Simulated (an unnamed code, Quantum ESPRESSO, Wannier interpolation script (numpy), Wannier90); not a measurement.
# AlFe3: intrinsic Hall effects, part 3 of 3

How large a transverse current does the Berry curvature of AlFe3 drive, and how does it follow the filling?

Quantum ESPRESSO and Wannier90; PBE, plane waves, spinors with spin–orbit coupling; Wannier interpolation.

So far. Step 2 (Self-consistent run): The run ends ferromagnetic, in the typed pattern.

## (9) Berry-phase sums

Level of this step: Wannier interpolation of PBE plane-wave DFT on spinors with spin-orbit coupling, PseudoDojo norm-conserving fully relativistic potentials; rigid bands, intrinsic parts; majority spin along the axis (Wannier interpolation script (numpy)).

The Berry curvature peaks sharply where spin–orbit coupling splits states near the Fermi energy, so the sum is repeated on finer meshes, and a temperature smooths the occupation step.

A script takes Wannier90's subspace and gauge as they are, with no iterations of its own, and reads the exact spin matrices. Pairs of states closer than 0.02 eV are damped in the spin and orbital sums (the key broadening serves the optics alone). Meshes are rounded to multiples of the Wannier mesh, and the results are averaged over the point group, which imposes its zeros and equalities. The key l_leaves_out drops the listed p shells from the orbital operator. Vectors are given as (σ_yz, σ_zx, σ_xy). The axis is that of the majority spin, which the programs print as a positive magnetization (up less down electrons); the magnetic moment of electrons points against their spin, so papers that count along it give the other sign.

File berry.in:

```
seed = w
model = wannier90
reduce_mesh = true
fermi_energy = 15.84453
temperature = 300
threads = 8
electrons = 27
moments = -0.069 -0.069 0.000  1.746 1.746 -0.000  1.516 1.516 0.000  1.516 1.516 0.000
meshes = 20 20 20  40 40 40  64 64 64
outer_window = 6.01 59.04
frozen_window = 6.01 18.84
l_leaves_out = 4 7 10  # p shells of the metals
broadening = 0.05
plane = -0.0 -0.5 -0.5  0 1 0  0 0 1
plane_points = 61
node_window = 0.2
node_mesh = 10
```

Started as:

```console
python berry.py berry.in
```

The log of the run:

```text
Wannier interpolation of Berry-phase quantities

 bands 126, functions 62, k-points 64 (4 4 4), neighbours 8
 states in the outer window: 113 to 124; frozen: 32 to 38
 subspace: Omega_I = 38.8020 A^2 [...]; least singular value of the projections 2.64e-01; [...]; share on the trial orbitals 0.9756
 total spread 70.6019 A^2
   n      centre (A)                     spread (A^2)
   1    0.0000    0.0000    0.0000     1.2768
   2    0.0000    0.0000    0.0000     1.2768
   3    0.0000    0.0000    0.0000     1.3023
   4    0.0000    0.0000    0.0000     1.3023
   5    0.0000    0.0000    0.0000     1.3023
   6    0.0000    0.0000    0.0000     1.3023
[...]
sums are averaged over 8 operations of the point group (4 with time reversal)
 Fermi level of the model for 27 electrons at 300 K: 15.8154 eV (-29 meV from the typed one)
 model ready after 13 s

 anomalous Hall conductivity at the Fermi level (S/cm)
   mesh            T = 0: yz          zx          xy    |  T: yz          zx          xy       seconds   points summed
   20   20   20       -256.5      -256.5         0.0  |      -346.2      -346.2         0.0      10.6      8000
   40   40   40       -295.9      -295.9         0.0  |      -303.6      -303.6         0.0      14.9     10944
   64   64   64       -386.1      -386.1         0.0  |      -376.5      -376.5         0.0      50.6     39744
 mesh 20 20 20: spin Hall z:xy x:yz y:zx      71.0     -59.8     -71.2; orbital    1747.9    1738.2    1748.1; Nernst  -2.405  -2.405   0.000
 mesh 40 40 40: spin Hall z:xy x:yz y:zx     101.5     -43.8     -61.6; orbital    1753.0    1738.7    1739.8; Nernst  -2.939  -2.939   0.000
 mesh 64 64 64: spin Hall z:xy x:yz y:zx      83.7     -51.0     -66.6; orbital    1755.1    1741.1    1743.9; Nernst  -2.194  -2.194   0.000
 largest part removed by the averaging on the shifted mesh 20 20 20 (noise of model and mesh): ahc 48, shc 46, ohc 46

 at the Fermi level, T = 300 K: states below 27.000, density of states 4.127 /eV a cell
 anomalous Nernst conductivity yz zx xy (A/(m K)):    -2.194    -2.194     0.000
 plasma energies xx yy zz (eV):    4.571    4.571    4.578
 spin moment of the model (muB):    4.529    4.529    0.000
 orbital moment about the atoms (muB):   0.1660   0.1660   0.0000
 spin Hall conductivity ((hbar/e) S/cm); rows current, columns field
   x         0.0        0.0      126.0
             0.0        0.0      -51.0
          -126.3       66.6        0.0
   y         0.0        0.0       51.0
             0.0        0.0     -126.0
           -66.6      126.3        0.0
   z         0.5       83.7        0.0
           -83.7       -0.5        0.0
             0.0        0.0        0.0
 orbital (atom-centred) Hall conductivity ((hbar/e) S/cm); rows current, columns field
   x         0.0        0.0      -11.3
             0.0        0.0     1741.1
           -16.2    -1743.9        0.0
   y         0.0        0.0    -1741.1
             0.0        0.0       11.3
          1743.9       16.2        0.0
   z       -21.4     1755.1        0.0
         -1755.1       21.4        0.0
             0.0        0.0        0.0
[...]
curvature map on 61 x 61 points: largest |Omega| x y z (A^2)     2073.8      808.5      650.7

 touching points of neighbouring bands within 0.2 eV: 40 found (20 s; the search isn't exhaustive)
    k (fractional)              lower band  E-EF (eV)  Chern number
   0.4796   0.0307   0.2374       26      -0.178 line or unresolved
   0.0307   0.4796   0.2374       26      -0.178 line or unresolved
   0.3319   0.3075   0.0000       26       0.123 line or unresolved
  -0.3634  -0.3605   0.0000       26       0.051 line or unresolved
   0.4318   0.4318  -0.1363       28      -0.152 line or unresolved
  -0.0717   0.4134   0.1949       27      -0.041 line or unresolved
   0.4134  -0.0717   0.1949       27      -0.041 line or unresolved
   0.4200   0.4200   0.0074       28       0.025 line or unresolved
  -0.4613   0.0276   0.0000       28      -0.024 line or unresolved
   0.0276  -0.4613   0.0000       28      -0.024 line or unresolved
   0.4896   0.4347   0.0000       29       0.010 line or unresolved
   0.4348   0.4896   0.0000       29       0.010 line or unresolved
   0.4197  -0.4843   0.4158       28      -0.023 line or unresolved
  -0.4843   0.4197   0.4158       28      -0.023 line or unresolved
  -0.1784   0.4244   0.0000       27      -0.162 line or unresolved
   0.4245  -0.1784   0.0000       27      -0.162 line or unresolved
   0.2252  -0.3782   0.0000       27      -0.180 line or unresolved
  -0.3782   0.2252   0.0000       27      -0.180 line or unresolved
   0.2285   0.4468   0.0000       27      -0.051 line or unresolved
   0.4468   0.2285   0.0000       27      -0.051 line or unresolved
   0.3632   0.3579   0.0000       26       0.053 line or unresolved
   0.2424   0.4106   0.4109       26      -0.007 line or unresolved
   0.4106   0.2424   0.4109       26      -0.007 line or unresolved
   0.4284  -0.0825  -0.4889       29      -0.050 line or unresolved
  -0.0825   0.4284  -0.4889       29      -0.050 line or unresolved
  -0.2896   0.3140   0.0000       26      -0.189 line or unresolved
   0.3140  -0.2896   0.0000       26      -0.189 line or unresolved
   0.4107  -0.2372  -0.2782       26      -0.200 line or unresolved
  -0.2372   0.4107  -0.2782       26      -0.200 line or unresolved
  -0.0307  -0.4796  -0.2374       26      -0.178 line or unresolved
  -0.4796  -0.0307  -0.2374       26      -0.178 line or unresolved
  -0.4318  -0.4318   0.1363       28      -0.152 line or unresolved
  -0.2424  -0.4106  -0.4109       26      -0.007 line or unresolved
  -0.4106  -0.2424  -0.4109       26      -0.007 line or unresolved
  -0.1378   0.4236   0.4873       27      -0.190 line or unresolved
   0.4236  -0.1378   0.4873       27      -0.190 line or unresolved
   0.0826  -0.4065  -0.4889       29      -0.050 line or unresolved
  -0.4065   0.0826  -0.4889       29      -0.050 line or unresolved
  -0.1172   0.3587   0.0000       26      -0.123 line or unresolved
   0.3587  -0.1172   0.0000       26      -0.123 line or unresolved

 done after 127 s
```

The job ended after 2.1 min (8 threads of Arm Neoverse V2, shared host; peak memory 0.98 GiB).

Counting electrons on the dense mesh moves the Fermi energy by -29 meV from the typed one; the mesh and smearing of the self-consistent run and the miss of the model all enter. All sums of the script use the moved value.

The model follows the run's bands within 1.5 eV of the Fermi energy to 12 meV r.m.s. and 101 meV at worst, inside the 50 and 400 meV that were set as limits.

On the meshes from coarse to fine the Hall conductivity along the spin axis at 300 K reads -490, -429 and -532 S/cm. The last step changes it by about 19 %, so the sum is not converged.

T = 300 K, mesh [64, 64, 64]. The anomalous Hall conductivity, yz = zx by shift of the Fermi energy, zero at the neutral filling:

| shift of the Fermi energy (eV) | anomalous Hall conductivity, yz = zx (S/cm) |
| --- | --- |
| -1.50 | -422 |
| -1.40 | -240 |
| -1.35 | 52.1 |
| -1.25 | 30.9 |
| -1.20 | -67.8 |
| -1.10 | -240 |
| -1.00 | 19.7 |
| -0.95 | -13.7 |
| -0.85 | -198 |
| -0.75 | -605 |
| -0.70 | -730 |
| -0.60 | -1070 |
| -0.55 | -1050 |
| -0.45 | -669 |
| -0.35 | -602 |
| -0.30 | -453 |
| -0.20 | -270 |
| -0.10 | -566 |
| -0.05 | -520 |
| 0.00 | -376 |
| 0.05 | -218 |
| 0.10 | -95.1 |
| 0.20 | -21.2 |
| 0.30 | -24.3 |
| 0.35 | -20.9 |
| 0.45 | -67.6 |
| 0.55 | -142 |
| 0.60 | -122 |
| 0.70 | -69.1 |
| 0.75 | -40.6 |
| 0.85 | -28.3 |
| 0.95 | -48.8 |
| 1.00 | -53.9 |
| 1.10 | -79.6 |
| 1.20 | -108 |
| 1.25 | -118 |
| 1.35 | -132 |
| 1.40 | -51.4 |
| 1.50 | -238 |

Sign(Ω) log10(1 + |Ω|/Å²), Ω along x of the filled states over k along [0.0, 1.0, 0.0] and k along [0.0, 0.0, 1.0].

Ten even steps from '_' (-0.86) to '@' (1.40), each cell a mean:
```
======++============****==----==++++++==========----##**====
++--==============++++====**##%%**--::------======**##**++**
==================--__::**++++++..::::--==**####%%++####**++
==++============----==++++==========================##@@====
======++++++====++==================================####====
====++++++++==================--====================****====
==++**##**--==============------====================----====
++##@@%%++--============--------====================____====
**==::====--==========--------======================..__--++
----__==--==========----------======================::__::==
----__..============================================::__::--
--::__::============================================..__----
==::__::======================----------==========--==__----
++--__..======================--------==========--====::==**
====____====================--------============--++%%@@##++
====----====================------==============--**##**++==
====****====================--==================++++++++====
====####==================================++====++++++======
====@@##==========================++++==----============++==
++**####++%%####**==--::::..++++++**::__--==================
**++**##**======------::--**%%##**====++++==============--++
====**##----==========++++++==----==****============++======
```
Columns: k along [0.0, 1.0, 0.0] from -0.5 to 0.5; rows upwards: k along [0.0, 0.0, 1.0] from -0.5 to 0.5.

Touching points found near the Fermi energy:

| k1 | k2 | k3 | lower band of the model | E - EF (eV) | Chern number (0: line or unresolved) |
| --- | --- | --- | --- | --- | --- |
| 0.4796 | 0.0307 | 0.2374 | 26 | -0.178 | 0 |
| 0.0307 | 0.4796 | 0.2374 | 26 | -0.178 | 0 |
| 0.3319 | 0.3075 | 0 | 26 | 0.123 | 0 |
| -0.3634 | -0.3605 | 0 | 26 | 0.051 | 0 |
| 0.4318 | 0.4318 | -0.1363 | 28 | -0.152 | 0 |
| -0.0717 | 0.4134 | 0.1949 | 27 | -0.041 | 0 |
| 0.4134 | -0.0717 | 0.1949 | 27 | -0.041 | 0 |
| 0.42 | 0.42 | 0.0074 | 28 | 0.025 | 0 |
| -0.4613 | 0.0276 | 0 | 28 | -0.024 | 0 |
| 0.0276 | -0.4613 | 0 | 28 | -0.024 | 0 |
| 0.4896 | 0.4347 | 0 | 29 | 0.01 | 0 |
| 0.4348 | 0.4896 | 0 | 29 | 0.01 | 0 |
| 0.4197 | -0.4843 | 0.4158 | 28 | -0.023 | 0 |
| -0.4843 | 0.4197 | 0.4158 | 28 | -0.023 | 0 |
| -0.1784 | 0.4244 | 0 | 27 | -0.162 | 0 |
| 0.4245 | -0.1784 | 0 | 27 | -0.162 | 0 |
| 0.2252 | -0.3782 | 0 | 27 | -0.18 | 0 |
| -0.3782 | 0.2252 | 0 | 27 | -0.18 | 0 |
| 0.2285 | 0.4468 | 0 | 27 | -0.051 | 0 |
| 0.4468 | 0.2285 | 0 | 27 | -0.051 | 0 |
| 0.3632 | 0.3579 | 0 | 26 | 0.053 | 0 |
| 0.2424 | 0.4106 | 0.4109 | 26 | -0.007 | 0 |
| 0.4106 | 0.2424 | 0.4109 | 26 | -0.007 | 0 |
| 0.4284 | -0.0825 | -0.4889 | 29 | -0.05 | 0 |
| -0.0825 | 0.4284 | -0.4889 | 29 | -0.05 | 0 |
| -0.2896 | 0.314 | 0 | 26 | -0.189 | 0 |
| 0.314 | -0.2896 | 0 | 26 | -0.189 | 0 |
| 0.4107 | -0.2372 | -0.2782 | 26 | -0.2 | 0 |
| -0.2372 | 0.4107 | -0.2782 | 26 | -0.2 | 0 |
| -0.0307 | -0.4796 | -0.2374 | 26 | -0.178 | 0 |
| -0.4796 | -0.0307 | -0.2374 | 26 | -0.178 | 0 |
| -0.4318 | -0.4318 | 0.1363 | 28 | -0.152 | 0 |
| -0.2424 | -0.4106 | -0.4109 | 26 | -0.007 | 0 |
| -0.4106 | -0.2424 | -0.4109 | 26 | -0.007 | 0 |
| -0.1378 | 0.4236 | 0.4873 | 27 | -0.19 | 0 |
| 0.4236 | -0.1378 | 0.4873 | 27 | -0.19 | 0 |
| 0.0826 | -0.4065 | -0.4889 | 29 | -0.05 | 0 |
| -0.4065 | 0.0826 | -0.4889 | 29 | -0.05 | 0 |
| -0.1172 | 0.3587 | 0 | 26 | -0.123 | 0 |
| 0.3587 | -0.1172 | 0 | 26 | -0.123 | 0 |

## (10) Spin Hall conductivity by postw90

postw90 gives one component by its own formula, as a check of size and sign.

File w.win:

```
(the same file with)
berry = true
berry_task = shc
shc_method = qiao
berry_kmesh = 20 20 20
shc_alpha = 1
shc_beta = 2
shc_gamma = 3
kubo_adpt_smr = false
kubo_smr_fixed_en_width = 0.02
fermi_energy_min = 14.8445
fermi_energy_max = 16.8445
fermi_energy_step = 0.1
```

Started as:

```console
OMP_NUM_THREADS=1 mpirun -n 8 postw90.x w > shc.out
```

The log of the run:

```text
[excerpt: banners, tables of k-points and intermediate centres left out]
                                    SYSTEM
                                    ------
                              Lattice Vectors (Ang)
                    a_1     0.000000   2.887142   2.887142
                    a_2     2.887142   0.000000   2.887142
                    a_3     2.887142   2.887142   0.000000
                   Unit Cell Volume:      48.13207  (Ang^3)
                        Reciprocal-Space Vectors (Ang^-1)
                    b_1    -1.088132   1.088132   1.088132
                    b_2     1.088132  -1.088132   1.088132
                    b_3     1.088132   1.088132  -1.088132
 *----------------------------------------------------------------------------*
 |   Site       Fractional Coordinate          Cartesian Coordinate (Ang)     |
 +----------------------------------------------------------------------------+
 | al   1   0.00000   0.00000   0.00000   |    0.00000   0.00000   0.00000    |
 | fe   1   0.50000   0.50000   0.50000   |    2.88714   2.88714   2.88714    |
 | fe   2   0.25000   0.25000   0.25000   |    1.44357   1.44357   1.44357    |
 | fe   3   0.75000   0.75000   0.75000   |    4.33071   4.33071   4.33071    |
 *----------------------------------------------------------------------------*
 *-------------------------------- POSTW90 -----------------------------------*
 |  Number of Wannier Functions               :                62             |
 |  Number of electrons per state             :                 1             |
 |  Scissor shift applied to conduction bands :             0.000             |
 |  Number of valence bands                   :       not defined             |
 |  Fermi energy     :      21 steps from   14.845 to   16.845 eV             |
[... cut ...]
 | Completeness relation is fully satisfied [Eq. (B1), PRB 56, 12847 (1997)]  |
 +----------------------------------------------------------------------------+
 |                  b_k Vectors (Ang^-1) and Weights (Ang^2)                  |
 |                  ----------------------------------------                  |
 |            No.         b_k(x)      b_k(y)      b_k(z)        w_b           |
 |            ---        --------------------------------     --------        |
 +----------------------------------------------------------------------------+
 |                           b_k Directions (Ang^-1)                          |
 |                           -----------------------                          |
 |            No.           x           y           z                         |
 |            ---        --------------------------------                     |
 +----------------------------------------------------------------------------+
 Reading restart information from file w.chk :
 written on   at 19:50:44 ... done
 Reading overlaps from w.mmn in get_AA_R
 Computed and read Wannier centres different. This can happen for guiding_centres=T
 Reading spin matrices from w.spn in get_SS_R : Created
 Reading spin matrices from w.spn in get_SHC_R : Created
 Reading overlaps from w.mmn in get_SHC_R
 Properties calculated in module  b e r r y
   * Spin Hall Conductivity
     Qiao's SHC (Phys.Rev.B 98.214402)
     Fermi energy scan
 Calculation started
 Interpolation grid: 20 20 20
 Using fixed smearing
       fixed smearing width    0.020 eV
 Output data files related to Spin Hall conductivity:
   * w-shc-fermiscan.dat
 All done: postw90 exiting
```

Hardware: 8 MPI ranks.

The component asked for, z:xy, has its spin off the axis of the moments.

T = 0 K, mesh [20, 20, 20]. The spin Hall conductivity, z:xy by shift of the Fermi energy, zero at the Fermi energy typed for the model:

| shift of the Fermi energy (eV) | spin Hall conductivity, z:xy ((hbar/e) S/cm) |
| --- | --- |
| -1.000 | -1241 |
| -0.900 | -1902 |
| -0.800 | -27.4 |
| -0.700 | -175 |
| -0.600 | -33.7 |
| -0.500 | -3.2 |
| -0.400 | 49.9 |
| -0.300 | 119 |
| -0.200 | 385 |
| -0.100 | -623 |
| 0.000 | -98.9 |
| 0.100 | 5.5 |
| 0.200 | -18.4 |
| 0.300 | -48.8 |
| 0.400 | -60.1 |
| 0.500 | -32.4 |
| 0.600 | 41.9 |
| 0.700 | 674 |
| 0.800 | 42.1 |
| 0.900 | 49.4 |
| 1.000 | 158 |

The scan is centred on the Fermi energy typed for the model. At zero temperature and on this coarse mesh it is a rough check: at zero shift it gives -98.9, and the dense sum at 300 K gave 83.7 for this component, at a Fermi energy moved by -29 meV.

## (11) Results

```
state                                             : ferromagnetic
anomalous Hall conductivity at 300 K (yz, zx, xy) : -376, -376, 0 S/cm
anomalous Nernst conductivity at 300 K            : -2.2, -2.2, 0 A/(m K), in doubt
Wannier functions                                 : 62, miss along the path 12 meV r.m.s. near the Fermi energy
```

**Reading.** At 300 K the intrinsic Hall conductivity along the spin axis is -532 S/cm (in doubt, see below). In doubt: the Hall value (not converged in the mesh) and the Nernst value (not converged in the mesh). A shift of the Fermi energy by ±0.1 eV moves the largest component between -566 and -95.1 S/cm, so doping, disorder or another functional can change it much. The curvature is concentrated in small spots (up to 2074 Å² on the map), which is why the sums need dense meshes. No headline spin Hall value is taken, since the listed components don't have their spin along these moments. Only the intrinsic part is computed; wherever there are carriers, scattering adds side-jump and skew parts of either sign. The typed magnetic state was kept; it was not shown to be the lowest, and a real sample may order otherwise. The cell comes from a database of computed structures and need not be a phase that has been made.

[Logs and program files are shortened in this print: banners, set-up blocks, solver, clock and traceback lines can be left out without a mark of their own.]

[Logs are printed without paths, hosts, clocks, repeated set-up lines and the standing remarks that a program may print on its own settings, such as how far it seeks lower states.]

[Hosts, paths, dates, database ids (printed as entryN), source tags and the programs' standing remarks are cut or masked in the printed files.]

[Where a cell is said to come from a database of computed structures, the database is the Materials Project.]

[Lattice constants of own cells that a recipe calls measured were typed without a cited source.]

[This study's Quantum ESPRESSO runs used version 7.5.]
